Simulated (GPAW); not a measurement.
The F K edge of atom 3 in CsHF2 (I4/mcm), with 1 H at 1.14 Å and 4 Cs at 3.08 Å (5-fold, site symmetry m2m), was computed in 2 ways: excited-electron core hole (neutral cell) and full core hole (charged cell). Program and functional: GPAW, LDA, Gaussian full width 0.9 eV up to 4 eV, rising linearly to 3.5 eV at 25 eV; cells of 8 atoms.

Each run is counted from its own lowest empty level or Fermi level and scaled to a mean of 1 over its first 20 eV.

| E (eV) | run 1 | run 2 |
| --- | --- | --- |
| -2.0 | 0.00 | 0.00 |
| -1.4 | 0.00 | 0.00 |
| -0.8 | 0.00 | 0.00 |
| -0.2 | 0.00 | 0.00 |
| 0.4 | 0.04 | 0.03 |
| 1.0 | 0.17 | 0.15 |
| 1.6 | 0.59 | 0.54 |
| 2.2 | 1.37 | 1.29 |
| 2.8 | 1.58 | 1.53 |
| 3.4 | 1.47 | 1.42 |
| 4.0 | 1.48 | 1.43 |
| 4.6 | 1.06 | 1.04 |
| 5.2 | 1.00 | 0.87 |
| 5.8 | 1.57 | 1.08 |
| 6.4 | 2.48 | 1.88 |
| 7.0 | 2.43 | 2.63 |
| 7.6 | 1.67 | 2.29 |
| 8.2 | 1.14 | 1.51 |
| 8.8 | 0.93 | 1.05 |
| 9.4 | 0.84 | 0.88 |
| 10.0 | 0.83 | 0.84 |
| 10.6 | 0.90 | 0.92 |
| 11.2 | 0.94 | 0.98 |
| 11.8 | 0.88 | 0.92 |
| 12.4 | 0.79 | 0.82 |
| 13.0 | 0.76 | 0.78 |
| 13.6 | 0.76 | 0.78 |
| 14.2 | 0.76 | 0.78 |
| 14.8 | 0.76 | 0.77 |
| 15.4 | 0.77 | 0.77 |
| 16.0 | 0.76 | 0.77 |
| 16.6 | 0.74 | 0.75 |
| 17.2 | 0.71 | 0.72 |
| 17.8 | 0.69 | 0.70 |
| 18.4 | 0.70 | 0.70 |
| 19.0 | 0.73 | 0.73 |
| 19.6 | 0.78 | 0.77 |
| 20.2 | 0.83 | 0.82 |
| 20.8 | 0.86 | 0.85 |
| 21.4 | 0.86 | 0.86 |
| 22.0 | 0.86 | 0.86 |
| 22.6 | 0.87 | 0.87 |
| 23.2 | 0.89 | 0.89 |
| 23.8 | 0.91 | 0.91 |
| 24.4 | 0.92 | 0.92 |
| 25.0 | 0.91 | 0.91 |
| 25.6 | 0.89 | 0.89 |
| 26.2 | 0.87 | 0.87 |
| 26.8 | 0.86 | 0.86 |
| 27.4 | 0.86 | 0.86 |
| 28.0 | 0.87 | 0.87 |
| 28.6 | 0.87 | 0.87 |
| 29.2 | 0.86 | 0.86 |
| 29.8 | 0.85 | 0.85 |
| 30.4 | 0.83 | 0.84 |
| 31.0 | 0.82 | 0.82 |
| 31.6 | 0.79 | 0.80 |

Question: Which run is which?

Run 1: full core hole (charged cell) (area from −2 to 6 eV 6.0, main maxima 2.6 eV (1.61), 3.8 eV (1.52), 6.7 eV (2.62) and 11.1 eV (0.94)). Run 2: excited-electron core hole (neutral cell) (area from −2 to 6 eV 5.5, main maxima 2.6 eV (1.55), 7.1 eV (2.65) and 11.2 eV (0.98)). 

Wall times of the underlying runs (GPAW, LDA, CsHF2, 8 atoms, cutoff 500 eV), all on 4 MPI ranks of Intel Xeon Platinum 8488C (Sapphire Rapids), shared host:

| run | k-mesh | spectrum's k-mesh | empty bands | core hole | wall time |
| --- | --- | --- | --- | --- | --- |
| SCF | 6×6×6 | – | – | – | 28 s |
| core-level spectrum | 4×4×4 | 5×5×5 | 89 | FCH | 50 s |
| core-level spectrum | 4×4×4 | 5×5×5 | 89 | XCH | 51 s |

[Hosts, paths, dates, database ids (printed as entryN), source tags and the programs' standing remarks are cut or masked in the printed files.]

[Lists of maxima count a maximum above −3 eV only where it reaches 4 % of the highest in the window and stands out from its surroundings by 2 % of it (1.5 % where it reaches 55 %); shoulders and weaker maxima are passed over, and of the rest the first, up to two pre-edge ones and the few strongest are named.]
